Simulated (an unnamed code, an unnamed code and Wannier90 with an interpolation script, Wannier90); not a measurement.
# Settings in Wannier-interpolated G0W0: TiZnBi2O6 (P4mm), part 2 of 3

Aim: vary the Wannier model and the GW settings for TiZnBi2O6 (P4mm) and see what the interpolated bands lose.

Wannier90 4.0.3; maximally localised Wannier functions from the overlaps of LDA states (plane waves, PAW). Known limits of the many-body steps: not at the basis limit; d shell near the gap, gap tends to lie low; no spin-orbit coupling; coarse k mesh.

So far: The starting structure; Wannier model on 8×8×8, by Wannier90.

## Step 5: Wannier model on 8×8×8, by Wannier90

w.win

```
num_iter = 1200
conv_tol = 1.0e-8
conv_window = 5
dis_num_iter = 4000
dis_conv_tol = 1.0e-8
dis_mix_ratio = 0.7
write_hr = true
use_ws_distance = false
num_print_cycles = 50
! dft wannier90 interface
! projections by site (counted from 0) and shell: 2 6P, 3 6P, 4 2P, 5 2P, 6 2P, 7 2P, 8 2P, 9 2P, 0 3D, 1 3D
! states of the run's bands (counted from 1): 1-57
num_bands = 57
num_wann  = 34
dis_win_min = 2.72
dis_win_max = 15.86
dis_froz_min = 2.72
dis_froz_max = 11.72
guiding_centres = true

begin unit_cell_cart
Ang
                 5.300761                      0.0                      0.0
                      0.0                 5.300761                      0.0
                      0.0                      0.0                 4.995445
end unit_cell_cart

begin atoms_frac
Ti                       0.5                      0.5                 0.414067
Zn                       0.0                      0.0                 0.447087
Bi                       0.0                      0.5                 0.999853
Bi                       0.5                      0.0                 0.999853
O                   0.257147                 0.257147                  0.27283
O                   0.257147                 0.742853                  0.27283
O                        0.0                      0.0                 0.829198
O                        0.5                      0.5                 0.771623
O                   0.742853                 0.742853                  0.27283
O                   0.742853                 0.257147                  0.27283
end atoms_frac

mp_grid = 8 8 8

[... the mesh's points ...]
```

The run is started by

```bash
$ OMP_NUM_THREADS=1 mpirun -n 8 wannier90.x w > wannier90.x.log
```

The log of the run:

```text
[banner, memory and clock lines left out]
TEM
                                    ------

                              Lattice Vectors (Ang)
                    a_1     5.300761   0.000000   0.000000
                    a_2     0.000000   5.300761   0.000000
                    a_3     0.000000   0.000000   4.995445

                   Unit Cell Volume:     140.36235  (Ang^3)

                        Reciprocal-Space Vectors (Ang^-1)
                    b_1     1.185336   0.000000   0.000000
                    b_2     0.000000   1.185336   0.000000
                    b_3     0.000000   0.000000   1.257783

 *----------------------------------------------------------------------------*
 |   Site       Fractional Coordinate          Cartesian Coordinate (Ang)     |
 +----------------------------------------------------------------------------+
 | ti   1   0.50000   0.50000   0.41407   |    2.65038   2.65038   2.06845    |
 | zn   1   0.00000   0.00000   0.44709   |    0.00000   0.00000   2.23340    |
 | bi   1   0.00000   0.50000   0.99985   |    0.00000   2.65038   4.99471    |
 | bi   2   0.50000   0.00000   0.99985   |    2.65038   0.00000   4.99471    |
 | o    1   0.25715   0.25715   0.27283   |    1.36307   1.36307   1.36291    |
 | o    2   0.25715   0.74285   0.27283   |    1.36307   3.93769   1.36291    |
 | o    3   0.00000   0.00000   0.82920   |    0.00000   0.00000   4.14221    |
 | o    4   0.50000   0.50000   0.77162   |    2.65038   2.65038   3.85460    |
 | o    5   0.74285   0.74285   0.27283   |    3.93769   3.93769   1.36291    |
 | o    6   0.74285   0.25715   0.27283   |    3.93769   1.36307   1.36291    |
 *----------------------------------------------------------------------------*
                                ------------
[...]
Delta: O_D= -0.1612544E-07 O_OD= -0.8629211E-06 O_TOT= -0.8790465E-06 <-- DLTA
 Cycle:   1200
[...]
Sum of centres and spreads ( 60.958751, 60.958752, 89.535591 )    41.46874034

   1200    -0.852E-06     0.0010599583       41.4687403383      99.23  <-- CONV
        O_D=      0.0135699 O_OD=      1.9360018 O_TOT=     41.4687403 <-- SPRD
 Delta: O_D= -0.2661583E-07 O_OD= -0.8257694E-06 O_TOT= -0.8523852E-06 <-- DLTA
 Final State
[...]
WF centre and spread   33  (  0.000000, -0.000000,  2.229492 )     0.33961959
  WF centre and spread   34  (  0.000000, -0.000000,  2.230206 )     0.32002048
  Sum of centres and spreads ( 60.958751, 60.958752, 89.535591 )    41.46874034

         Spreads (Ang^2)       Omega I      =    39.519168680
        ================       Omega D      =     0.013569863
                               Omega OD     =     1.936001796
    Final Spread (Ang^2)       Omega Total  =    41.468740338

 Writing checkpoint file w.chk... done

 *---------------------------------------------------------------------------*
 |                               PLOTTING                                    |
 *---------------------------------------------------------------------------*

 All done: wannier90 exiting
```

Frozen up to 3.13 eV; above it the model need not follow the bands. Electronic bands along the path, in eV, zero at the valence-band top; v1 is the highest filled band, c1 the lowest empty one:

```csv
point,v4,v3,v2,v1,c1,c2,c3,c4
Γ,-1.05,-1.05,-0.88,-0.86,1.88,2.88,3.67,3.67
halfway,-1.10,-1.08,-0.92,-0.65,2.05,3.33,3.49,3.84
X,-1.10,-1.05,-0.72,-0.28,2.16,3.20,3.54,3.73
halfway,-1.48,-0.91,-0.57,-0.16,2.49,2.81,3.21,3.63
M,-1.50,-0.94,0.00,0.00,2.23,2.70,2.79,3.79
halfway,-1.56,-1.01,-0.70,-0.62,2.35,3.22,3.50,3.76
Γ,-1.05,-1.05,-0.88,-0.86,1.88,2.88,3.67,3.67
halfway,-0.99,-0.90,-0.88,-0.87,2.17,2.23,3.48,3.48
Z,-0.90,-0.88,-0.87,-0.85,1.53,2.53,3.32,3.32
halfway,-1.01,-1.00,-0.74,-0.59,2.19,2.64,3.21,3.34
R,-0.98,-0.95,-0.75,-0.36,2.44,3.12,3.23,3.36
halfway,-1.24,-1.01,-0.48,-0.22,2.53,3.32,3.43,3.54
A,-1.60,-0.97,-0.10,-0.10,2.50,3.31,3.46,3.65
halfway,-1.20,-0.99,-0.68,-0.40,2.56,2.89,3.22,3.40
Z,-0.90,-0.88,-0.87,-0.85,1.53,2.53,3.32,3.32
jump to X,-1.10,-1.05,-0.72,-0.28,2.16,3.20,3.54,3.73
halfway,-1.06,-0.89,-0.77,-0.32,2.19,3.33,3.57,3.64
R,-0.98,-0.95,-0.75,-0.36,2.44,3.12,3.23,3.36
jump to M,-1.50,-0.94,0.00,0.00,2.23,2.70,2.79,3.79
halfway,-1.54,-0.99,-0.05,-0.05,2.64,2.74,3.00,3.73
A,-1.60,-0.97,-0.10,-0.10,2.50,3.31,3.46,3.65
```

The same for Kohn-Sham, solved directly:

```csv
point,v4,v3,v2,v1,c1,c2,c3,c4
Γ,-1.05,-1.05,-0.88,-0.86,1.88,2.88,3.67,3.67
X,-1.10,-1.05,-0.72,-0.28,2.16,3.14,3.54,3.71
M,-1.50,-0.94,0.00,0.00,2.23,2.70,2.79,3.79
Γ,-1.05,-1.05,-0.88,-0.86,1.88,2.88,3.67,3.67
Z,-0.90,-0.88,-0.87,-0.85,1.53,2.53,3.32,3.32
R,-0.98,-0.95,-0.75,-0.36,2.44,3.12,3.22,3.36
A,-1.60,-0.97,-0.10,-0.10,2.50,3.31,3.46,3.65
Z,-0.90,-0.88,-0.87,-0.85,1.53,2.53,3.32,3.32
X,-1.10,-1.05,-0.72,-0.28,2.16,3.14,3.54,3.71
R,-0.98,-0.95,-0.75,-0.36,2.44,3.12,3.22,3.36
M,-1.50,-0.94,0.00,0.00,2.23,2.70,2.79,3.79
A,-1.60,-0.97,-0.10,-0.10,2.50,3.31,3.46,3.65
```

The loop ended before it converged.

## Step 6: Wannier model on 8×8×8, by Wannier90

Localised functions give a small Hamiltonian that interpolates between mesh points at no cost.

w.win, as its differences from that of step 5:

```diff
@@ -10,9 +10,9 @@
 ! dft wannier90 interface
-! projections by site (counted from 0) and shell: 2 6P, 3 6P, 4 2P, 5 2P, 6 2P, 7 2P, 8 2P, 9 2P, 0 3D, 1 3D
+! projections by site (counted from 0) and shell: 2 6S, 3 6S, 2 6P, 3 6P, 4 2P, 5 2P, 6 2P, 7 2P, 8 2P, 9 2P, 0 3D, 1 3D
 ! states of the run's bands (counted from 1): 1-57
 num_bands = 57
-num_wann  = 34
-dis_win_min = 2.72
+num_wann  = 36
+dis_win_min = -2.01
 dis_win_max = 15.86
-dis_froz_min = 2.72
+dis_froz_min = -2.01
 dis_froz_max = 11.72
```

The log of the run:

```text
[banner, memory and clock lines left out]
TEM
                                    ------

                              Lattice Vectors (Ang)
                    a_1     5.300761   0.000000   0.000000
                    a_2     0.000000   5.300761   0.000000
                    a_3     0.000000   0.000000   4.995445

                   Unit Cell Volume:     140.36235  (Ang^3)

                        Reciprocal-Space Vectors (Ang^-1)
                    b_1     1.185336   0.000000   0.000000
                    b_2     0.000000   1.185336   0.000000
                    b_3     0.000000   0.000000   1.257783

 *----------------------------------------------------------------------------*
 |   Site       Fractional Coordinate          Cartesian Coordinate (Ang)     |
 +----------------------------------------------------------------------------+
 | ti   1   0.50000   0.50000   0.41407   |    2.65038   2.65038   2.06845    |
 | zn   1   0.00000   0.00000   0.44709   |    0.00000   0.00000   2.23340    |
 | bi   1   0.00000   0.50000   0.99985   |    0.00000   2.65038   4.99471    |
 | bi   2   0.50000   0.00000   0.99985   |    2.65038   0.00000   4.99471    |
 | o    1   0.25715   0.25715   0.27283   |    1.36307   1.36307   1.36291    |
 | o    2   0.25715   0.74285   0.27283   |    1.36307   3.93769   1.36291    |
 | o    3   0.00000   0.00000   0.82920   |    0.00000   0.00000   4.14221    |
 | o    4   0.50000   0.50000   0.77162   |    2.65038   2.65038   3.85460    |
 | o    5   0.74285   0.74285   0.27283   |    3.93769   3.93769   1.36291    |
 | o    6   0.74285   0.25715   0.27283   |    3.93769   1.36307   1.36291    |
 *----------------------------------------------------------------------------*
                                ------------
[...]
Sum of centres and spreads ( 63.609132, 63.609132,100.036858 )    40.53146868

    450    -0.577E-08     0.0000746170       40.5314686847      48.61  <-- CONV
        O_D=      0.0134980 O_OD=      4.6182351 O_TOT=     40.5314687 <-- SPRD
 Delta: O_D= -0.1890761E-09 O_OD= -0.5585590E-08 O_TOT= -0.5774666E-08 <-- DLTA

             <<<     Delta < 1.000E-08  over  5 iterations     >>>
             <<< Wannierisation convergence criteria satisfied >>>

 Final State
[...]
WF centre and spread   35  ( -0.000000, -0.000000,  2.232799 )     0.31785590
  WF centre and spread   36  (  0.000000,  0.000000,  2.230232 )     0.31917670
  Sum of centres and spreads ( 63.609132, 63.609132,100.036859 )    40.53146801

         Spreads (Ang^2)       Omega I      =    35.899735630
        ================       Omega D      =     0.013497971
                               Omega OD     =     4.618234408
    Final Spread (Ang^2)       Omega Total  =    40.531468009

 Writing checkpoint file w.chk... done

 *---------------------------------------------------------------------------*
 |                               PLOTTING                                    |
 *---------------------------------------------------------------------------*

 All done: wannier90 exiting
```

Numbers from this step:

```yaml
gauge_invariant_spread: 35.90 Å²
diagonal_spread: 0.01350 Å²
off_diagonal_spread: 4.618 Å²
total_spread: 40.53 Å²
disentanglement_steps: 180
r_m_s_interpolation_error: 1.28e-4 eV
r_m_s_error_near_the_gap: 2.20e-4 eV
```

Near the gap the model misses directly solved bands by 0.2 meV r.m.s. and by 4 meV at most in the window tested. This tests the starting bands, not the corrections carried with them.

Frozen up to 3.13 eV; above it the model need not follow the bands. The electronic bands at the labelled points (eV, zero at the valence-band top):

```csv
point,band 42,band 43,band 44,band 45,band 46,band 47,band 48,band 49
Γ,-1.05,-1.05,-0.88,-0.86,1.88,2.88,3.67,3.67
halfway,-1.10,-1.08,-0.92,-0.65,2.05,3.33,3.49,3.84
X,-1.10,-1.05,-0.72,-0.28,2.16,3.20,3.54,3.73
halfway,-1.48,-0.91,-0.57,-0.16,2.49,2.81,3.21,3.63
M,-1.50,-0.94,0.00,0.00,2.23,2.70,2.79,3.79
halfway,-1.56,-1.01,-0.70,-0.62,2.35,3.22,3.50,3.76
Γ,-1.05,-1.05,-0.88,-0.86,1.88,2.88,3.67,3.67
halfway,-0.99,-0.90,-0.88,-0.87,2.17,2.23,3.48,3.48
Z,-0.90,-0.88,-0.87,-0.85,1.53,2.53,3.32,3.32
halfway,-1.01,-1.00,-0.74,-0.59,2.19,2.64,3.21,3.34
R,-0.98,-0.95,-0.75,-0.36,2.44,3.12,3.23,3.36
halfway,-1.24,-1.01,-0.48,-0.22,2.53,3.32,3.43,3.54
A,-1.60,-0.97,-0.10,-0.10,2.50,3.31,3.46,3.65
halfway,-1.20,-0.99,-0.68,-0.40,2.56,2.89,3.22,3.40
Z,-0.90,-0.88,-0.87,-0.85,1.53,2.53,3.32,3.32
jump to X,-1.10,-1.05,-0.72,-0.28,2.16,3.20,3.54,3.73
halfway,-1.06,-0.89,-0.77,-0.32,2.19,3.33,3.57,3.64
R,-0.98,-0.95,-0.75,-0.36,2.44,3.12,3.23,3.36
jump to M,-1.50,-0.94,0.00,0.00,2.23,2.70,2.79,3.79
halfway,-1.54,-0.99,-0.05,-0.05,2.64,2.74,3.00,3.73
A,-1.60,-0.97,-0.10,-0.10,2.50,3.31,3.46,3.65
```

The same for Kohn-Sham, solved directly:

```csv
point,band 42,band 43,band 44,band 45,band 46,band 47,band 48,band 49
Γ,-1.05,-1.05,-0.88,-0.86,1.88,2.88,3.67,3.67
X,-1.10,-1.05,-0.72,-0.28,2.16,3.14,3.54,3.71
M,-1.50,-0.94,0.00,0.00,2.23,2.70,2.79,3.79
Γ,-1.05,-1.05,-0.88,-0.86,1.88,2.88,3.67,3.67
Z,-0.90,-0.88,-0.87,-0.85,1.53,2.53,3.32,3.32
R,-0.98,-0.95,-0.75,-0.36,2.44,3.12,3.22,3.36
A,-1.60,-0.97,-0.10,-0.10,2.50,3.31,3.46,3.65
Z,-0.90,-0.88,-0.87,-0.85,1.53,2.53,3.32,3.32
X,-1.10,-1.05,-0.72,-0.28,2.16,3.14,3.54,3.71
R,-0.98,-0.95,-0.75,-0.36,2.44,3.12,3.22,3.36
M,-1.50,-0.94,0.00,0.00,2.23,2.70,2.79,3.79
A,-1.60,-0.97,-0.10,-0.10,2.50,3.31,3.46,3.65
```

(Part 2 of 3 ends here.)

[Paths, hosts, dates, memory and timing lines, banners, echoed tables and standing remarks are left out of the program output.]

[Logs are printed without paths, hosts, clocks, repeated set-up lines and the standing remarks that a program may print on its own settings, such as how far it seeks lower states.]

[Runs of the session that timed out or met a known fault of the program may be left out.]

[Hosts, paths, dates, database ids (printed as entryN), source tags and the programs' standing remarks are cut or masked in the printed files.]
